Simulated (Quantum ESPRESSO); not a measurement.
## CaO: electronic free energy of the static lattice less the lowest against volume, fitted and tested on a withheld row

System: CaO, 1 Ca and 1 O in the cell, space group Fm-3m. From the study “Grüneisen parameters and expansion of CaO (Fm-3m)”.

Method: DFT PBE, scalar-relativistic, plane waves, GBRV ultrasoft pseudopotentials (Quantum ESPRESSO 7.5). Settings shared by all rows: cutoff 45 Ry, 8×8×8 k-mesh, fixed occupations, SCF threshold 1.00e-12 Ry. The q-mesh is coarse, and the expansion can converge slowly with it.

Each row is one run; the cell is scaled evenly and the fractional positions agree within 0.0002.

Results; the value marked ? is withheld (times on 8 MPI ranks of Arm Neoverse V1, shared host):

| volume (Å³/atom) | electronic free energy of the static lattice less the lowest (meV/atom) | time |
| --- | --- | --- |
| 13.67 | 4.63 | 3 s |
| 13.882 | 1.19 | 2.7 s |
| 14.093 | 0.00 | 2.5 s |
| 14.304 | 0.91 | 2.8 s |
| 14.516 | 3.75 | 2.6 s |
| 14.798 | ? | 2.9 s |

**Question.** What electronic free energy of the static lattice less the lowest should the row at volume = 14.798 Å³/atom hold? Fit a suitable law to the other rows.

**Law.** Energy against volume follows the Birch–Murnaghan form, which is a polynomial in the Eulerian strain: second order (which fixes B′ at 4), a parabola in t = (V/14.304)^(−2/3) − 1. In symbols, E = c0 + c1 t + c2 t², with electronic free energy of the static lattice less the lowest in meV/atom.

**Fit.** Least squares on 5 rows gives c0 = 0.90501, c1 = -191.962 and c2 = 10212.6.

| volume (Å³/atom) | t | computed | fit | computed − fit |
| --- | --- | --- | --- | --- |
| 13.67 | 0.030685 | 4.63 | 4.631 | -0.001 |
| 13.882 | 0.020165 | 1.19 | 1.187 | 0.003 |
| 14.093 | 0.0099566 | 0.00 | 0.006 | -0.006 |
| 14.304 | 0 | 0.91 | 0.905 | 0.005 |
| 14.516 | -0.0097602 | 3.75 | 3.751 | -0.001 |

The slope vanishes at t = 0.009398, so the minimum lies at V = 14.304 × (1 + t)^(−3/2) = 14.1 Å³/atom. There B = V d²E/dV² = (4/9)(1 + t)² (d²E/dt²) / V = 105 GPa.

**Prediction.** At volume = 14.798 Å³/atom, t = -0.022381, so the law predicts 10.317 meV/atom. The computed value is 10.31 meV/atom, within one unit of its last digit of the prediction. The row lies beyond the fitted rows, so this is an extrapolation. The miss is of the size of the rounding of the printed values.

[Hosts, paths, dates, database ids (printed as entryN), source tags and the programs' standing remarks are cut or masked in the printed files.]

[A step with changed settings may run another functional than the one named; its input shows which.]
